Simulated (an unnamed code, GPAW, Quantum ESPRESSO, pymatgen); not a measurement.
# HfRu: relaxed cells against the measured structure

A determination of HfRu (Moscow university chemistry bulletin 27 96 1972; from the Crystallography Open Database) has the symmetry Pm-3m by its coordinates and, in the standard setting, a = 3.2330 Å; the temperature isn't stated. Of 1 other database entry left by a screen for date, conditions and known doubts (one for each paper, copies merged, outliers from papers on other subjects dropped), 1 agrees within 0.3 % on the edges; its volume differs by -0.7 %. The calculations give a static lattice, without the thermal and zero-point expansion that the measured cell holds, so a cell somewhat smaller than measured can be the better one. How near does each level of theory come, and at what cost?

Method: plane-wave DFT, scalar-relativistic, without spin-orbit coupling but for the step that adds it; levels PBEsol, LDA, r2SCAN, r2SCAN+rVV10 and PBEsol-D3(BJ), program as each step says, in the unnamed code.

Report form: the programs' logs are mostly left out.

**1. Starting point**

The structure is cubic, space group Pm-3m (No. 221). The conventional cell has a = 3.233 Å, b = 3.233 Å, c = 3.233 Å, α = 90.00°, β = 90.00°, γ = 90.00°. Nearest to Hf lie 8 Ru at 2.80 Å. Nearest to Ru lie 8 Hf at 2.80 Å. Farther neighbours are not listed.

**2. PBEsol, the base run**

The work starts with PBEsol at the base settings of this series. The cutoff is 420 eV.

input.yaml reads:

```yaml
crystal:
  lattice:
    - [3.233, 0.0, 0.0]
    - [0.0, 3.233, 0.0]
    - [0.0, 0.0, 3.233]
  atoms:
    - { symbol: Hf, position: [0.0, 0.0, 0.0] }
    - { symbol: Ru, position: [0.5, 0.5, 0.5] }
kpoints:
  mp_grid: { grid: [10, 10, 10] }
scf:
  occupations: { method: fermi_dirac, width: 0.05 }
hamiltonian:
  xc: pbesol
  pseudopotentials: { kind: paw }
relax:
  f_tol: 0.01
  max_steps: 60
  cell: { stress_tol: 0.02 }
output:
  forces: true
  stress: true
  write_density: true
  write_potential: true
  elf: true
  volumetric_format: npy
```

Launch:

```sh
$ dft run input.yaml --threads 4 --pin off --max-ram 8192MiB --backend cpu --events-out ev --progress --plain --runs-dir out
```

Run time: 7.2 s. Hardware: 4 threads of Arm Neoverse N1, shared host; peak memory 0.38 GiB.

The PAW files were generated with PBE; the program regenerates their frozen core and local potential for this functional.

The steps of the relaxation:

```csv
step,energy less that of the first step (eV),largest force component (eV/Å),pressure (GPa),volume (Å³)
1,0.0000,0.0000,-4.77,33.79
2,0.0591,0.0000,13.51,31.21
3,-0.0121,0.0000,-0.46,33.08
4,-0.0123,0.0000,-0.01,33.01
5*,-0.0120,0.0000,0.00,33.01
```

Relaxation steps marked * repeat the geometry before them on a plane-wave basis chosen anew for their cell, so energy and pressure can jump there. Relaxation step 2 was tried and not accepted.

Forces are held to the 48 operations that the run works with; a distortion that breaks them can't arise in this run.

```
conventional cell, symmetrised  before  after  change
                         a (Å)   3.233  3.208  -0.8 %
                         b (Å)   3.233  3.208  -0.8 %
                         c (Å)   3.233  3.208  -0.8 %
              volume (Å³/atom)   16.90  16.50  -2.3 %
```

The relaxed structure:

```
Hf Ru
1.0
     3.20773    0.00000    0.00000
     0.00000    3.20773    0.00000
     0.00000    0.00000    3.20773
Hf Ru
1 1
Direct
  0.00000 0.00000 0.00000
  0.50000 0.50000 0.50000
```

Conventional cell: a = 3.2077 Å (-0.78 %); volume 16.503 Å³ an atom.

PBEsol: volume error -2.3 %.

Electrostatic potential energy in the ac plane at fractional y = 0.500, with atoms of Ru within 0.2 Å of it. With pseudopotentials it is smooth inside the atoms' cores, unlike the true potential.

Values in eV, 14 rows by 14 columns, each cell a mean:
```
 22  22  23  24  24  24  24  24  24  24  24  24  23  22
 23  23  23  23  23  21  20  19  20  22  23  23  23  23
 24  24  23  22  19  14   9   7   9  15  20  22  23  24
 25  24  22  19  11  -4 -17 -22 -16  -1  13  20  23  24
 25  24  21  14  -5 -33 -52 -58 -50 -27  -1  15  22  24
 25  24  19   7 -22 -57 -78 -83 -76 -50 -16   9  20  24
 25  23  18   4 -29 -66 -83 -83 -83 -58 -22   7  19  24
 25  24  19   6 -24 -59 -79 -83 -78 -52 -17   9  20  24
 25  24  21  12  -9 -39 -59 -66 -57 -33  -4  14  21  24
 25  24  22  18   9  -9 -24 -29 -22  -5  11  19  23  24
 24  24  23  21  18  12   6   4   7  14  19  22  23  24
 23  23  23  23  22  21  19  18  19  21  22  23  23  23
 22  23  23  24  24  24  24  23  24  24  24  24  23  22
 22  22  23  24  25  25  25  25  25  25  25  24  23  22
```
Columns run along a (3.2 Å; values clipped at the 3rd and 97th percentile), rows up along c (3.2 Å). Atoms in or near the plane, at fractional coordinates: Ru at (0.50, 0.50).

ELF in the ac plane at fractional y = 0.500, with atoms of Ru within 0.2 Å of it. It is the smooth field of the valence electrons, not physical close to the nuclei.

Values, 14 rows by 14 columns, each cell a mean:
```
0.24 0.27 0.34 0.40 0.42 0.39 0.35 0.34 0.36 0.40 0.42 0.39 0.33 0.26
0.31 0.33 0.36 0.37 0.33 0.27 0.22 0.20 0.22 0.28 0.34 0.37 0.36 0.33
0.39 0.39 0.37 0.33 0.29 0.26 0.25 0.24 0.25 0.27 0.29 0.34 0.37 0.39
0.45 0.41 0.33 0.29 0.34 0.44 0.47 0.47 0.47 0.42 0.32 0.29 0.34 0.42
0.46 0.38 0.27 0.28 0.46 0.63 0.64 0.63 0.65 0.61 0.42 0.27 0.28 0.40
0.44 0.33 0.21 0.27 0.52 0.66 0.56 0.47 0.58 0.65 0.47 0.25 0.22 0.36
0.43 0.31 0.19 0.27 0.52 0.62 0.43 0.29 0.47 0.63 0.47 0.24 0.20 0.34
0.44 0.33 0.21 0.27 0.52 0.65 0.53 0.43 0.56 0.64 0.47 0.25 0.22 0.35
0.45 0.37 0.26 0.28 0.48 0.65 0.65 0.62 0.66 0.63 0.44 0.26 0.27 0.39
0.45 0.40 0.32 0.28 0.36 0.48 0.52 0.52 0.52 0.46 0.34 0.29 0.33 0.42
0.41 0.40 0.37 0.32 0.28 0.28 0.27 0.27 0.27 0.28 0.29 0.33 0.37 0.40
0.32 0.34 0.37 0.37 0.32 0.26 0.21 0.19 0.21 0.27 0.33 0.37 0.36 0.34
0.25 0.28 0.34 0.40 0.40 0.37 0.33 0.31 0.33 0.38 0.41 0.39 0.33 0.27
0.21 0.25 0.32 0.41 0.45 0.45 0.44 0.43 0.44 0.46 0.45 0.39 0.31 0.24
```
Columns run along a (3.2 Å), rows up along c (3.2 Å). Atoms in or near the plane, at fractional coordinates: Ru at (0.50, 0.50).

**3. LDA**

LDA binds too strongly as a rule, so it should give a small cell.

input.yaml, as its differences from that of step 2:

```diff
@@ -13,3 +13,3 @@
 hamiltonian:
-  xc: pbesol
+  xc: lda
   pseudopotentials: { kind: paw }
@@ -22,5 +22 @@
   stress: true
-  write_density: true
-  write_potential: true
-  elf: true
-  volumetric_format: npy
```

It took 7.5 s on 4 threads; peak memory 0.37 GiB.

Conventional cell: a = 3.1813 Å (-1.60 %); volume 16.099 Å³ an atom.

LDA: volume error -4.7 %, against -2.3 % for PBEsol; the edges move by 0.82 % at most.

**4. r2SCAN**

One rung up, r2SCAN tells covalent, metallic and weak bonds apart. The cutoff is 500 eV.

input.yaml, as its differences from that of step 3:

```diff
@@ -13,3 +13,3 @@
 hamiltonian:
-  xc: lda
+  xc: r2scan
   pseudopotentials: { kind: paw }
```

Wall time 10 s (4 threads); peak memory 0.45 GiB.

The PAW files were generated with PBE; the program regenerates their frozen core for this functional.

Conventional cell: a = 3.2286 Å (-0.14 %); volume 16.827 Å³ an atom.

r2SCAN: volume error -0.4 %, against -2.3 % for PBEsol; the edges move by 0.65 % at most.

**5. PBEsol, spin-orbit**

Spin-orbit coupling is switched on, with two-component states and the fully relativistic potentials that it needs; it matters most for heavy p elements.

input.yaml, as its differences from that of step 4:

```diff
@@ -13,4 +13,4 @@
 hamiltonian:
-  xc: r2scan
-  pseudopotentials: { kind: paw }
+  xc: pbesol
+  pseudopotentials: { kind: paw_fr }
 relax:
@@ -22 +22,4 @@
   stress: true
+magnetization:
+  noncollinear: true
+  spin_orbit: true
```

Run time: 35 s. Hardware: 4 threads; peak memory 0.63 GiB.

Conventional cell: a = 3.2063 Å (-0.83 %); volume 16.481 Å³ an atom.

PBEsol, spin-orbit: volume error -2.5 %, against -2.3 % for PBEsol; the edges move by 0.05 % at most.

**6. PBEsol (QE, PseudoDojo)**

Another program, Quantum ESPRESSO, with other potentials tests how much of the PBEsol result belongs to the implementation.

pw.in reads:

```
&control
  calculation = 'vc-relax'
  pseudo_dir = './'
  outdir = './tmp'
  disk_io = 'none'
  tstress = .true.
  tprnfor = .true.
  forc_conv_thr = 3.89e-04
  etot_conv_thr = 1.0e-4
  nstep = 60
/
&system
  ibrav = 0
  nat = 2
  ntyp = 2
  ecutwfc = 84
  ecutrho = 336
  occupations = 'smearing'
  smearing = 'fd'
  degauss = 0.00367
/
&electrons
  conv_thr = 1.0e-08
  mixing_beta = 0.4
  electron_maxstep = 120
/
&ions
/
&cell
  press_conv_thr = 0.3
/
ATOMIC_SPECIES
  Hf 178.490 Hf.upf
  Ru 101.070 Ru.upf
CELL_PARAMETERS angstrom
  3.23300000 0.00000000 0.00000000
  0.00000000 3.23300000 0.00000000
  0.00000000 0.00000000 3.23300000
ATOMIC_POSITIONS crystal
  Hf 0.00000000 0.00000000 0.00000000
  Ru 0.50000000 0.50000000 0.50000000
K_POINTS automatic
  10 10 10 0 0 0
```

Launch:

```sh
$ OMP_NUM_THREADS=1 mpirun -n 4 pw.x -nk 4 -in pw.in > pw.x.log
```

Conventional cell: a = 3.2081 Å (-0.77 %); volume 16.508 Å³ an atom.

PBEsol (QE, PseudoDojo): volume error -2.3 %, against -2.3 % for PBEsol; the edges move by 0.01 % at most.

**7. r2SCAN+rVV10**

A dispersion term is added to r2SCAN, to see how much it pulls the cell in. rVV10 is a nonlocal functional of the density, not a sum over atom pairs. The cutoff is 500 eV.

input.yaml, the sections that differ from step 5:

```yaml
hamiltonian:
  xc: r2scan
  pseudopotentials: { kind: paw }
  dispersion: rvv10
# crystal, kpoints, scf, relax, output: as in step 5
# magnetization: removed
```

Launch:

```sh
$ dft run input.yaml --threads 4 --pin off --max-ram 8192MiB --backend cpu --events-out ev --progress --plain --runs-dir out
```

It took 16 s on 4 threads; peak memory 0.49 GiB.

Conventional cell: a = 3.2182 Å (-0.46 %); volume 16.664 Å³ an atom.

r2SCAN+rVV10: volume error -1.4 %, against -0.4 % for r2SCAN; the edges move by 0.32 % at most.

**8. PBEsol-D3(BJ)**

A dispersion term is added to PBEsol, to see how much it pulls the cell in.

input.yaml, as its differences from that of step 7:

```diff
@@ -13,5 +13,5 @@
 hamiltonian:
-  xc: r2scan
+  xc: pbesol
   pseudopotentials: { kind: paw }
-  dispersion: rvv10
+  dispersion: d3bj
 relax:
```

Wall time 7.7 s (4 threads); peak memory 0.38 GiB; 27 s of CPU time.

Conventional cell: a = 3.1790 Å (-1.67 %); volume 16.064 Å³ an atom.

PBEsol-D3(BJ): volume error -4.9 %, against -2.3 % for PBEsol; the edges move by 0.89 % at most.

**9. Side by side**

```
                    run  Δa (%)  ΔV (%)  wall time
                 PBEsol   -0.78    -2.3      7.2 s
                    LDA   -1.60    -4.7      7.5 s
                 r2SCAN   -0.14    -0.4       10 s
     PBEsol, spin-orbit   -0.83    -2.5       35 s
PBEsol (QE, PseudoDojo)   -0.77    -2.3          –
           r2SCAN+rVV10   -0.46    -1.4       16 s
          PBEsol-D3(BJ)   -1.67    -4.9      7.7 s
```

The unnamed code times are on 4 threads of Arm Neoverse N1, shared host.

**10. What came out**

* measured volume: 16.896 Å³ an atom
* range over the levels shown, base settings: -4.9 to -0.4 %
* a, r2SCAN: 3.2286 Å (measured 3.2330 Å)

Among the levels shown here at base settings, second runs of a level in another program or with other potentials apart, nearest the measured volume is r2SCAN (-0.4 %) and furthest PBEsol-D3(BJ) (-4.9 %). Thermal and zero-point motion add to the measured volume, from a few tenths of a percent in stiff or open networks to a few percent in soft salts, soft metals and crystals of the lightest elements, and a static lattice lacks it, so the fair target lies somewhat below the measured value, by an amount that wasn't calculated. The other entries differ from the reference by up to 0.7 % in volume. The order among levels that lie close together is therefore not settled, and convergence was looked at for the base level at most. PBEsol adds 2.4 points of volume to LDA, and both lie below the measurement. Dispersion changes the volume by -1.0 points in r2SCAN+rVV10 and -2.6 points in PBEsol-D3(BJ). Pairwise terms ignore metallic screening; in a metal they tend to overbind, and a gain from them may be a cancelling of errors. PBEsol (QE, PseudoDojo) lands 0.0 points from the PBEsol run in the unnamed code; its own cutoff and mesh weren't tested. Spin-orbit coupling with its files shifts the PBEsol volume by -0.1 points; the other levels probably share this, but weren't run with it. Among the unnamed-code levels shown, wall times run from 7.2 s (PBEsol) to 16 s (r2SCAN+rVV10); they depend on the number of relaxation steps and on a shared host as well as on the functional. The series held 20 more runs that this account leaves out, of which 6 used unsound settings on purpose. A further level at base settings is among them, so «nearest», «furthest» and the ranges hold for the levels shown alone.

[Logs are printed without paths, hosts, clocks, repeated set-up lines and the standing remarks that a program may print on its own settings, such as how far it seeks lower states.]

[Hosts, paths, dates, database ids (printed as entryN), source tags and the programs' standing remarks are cut or masked in the printed files.]

[Quantum ESPRESSO's closing line is left out.]

[This study's Quantum ESPRESSO runs used version 7.5.]
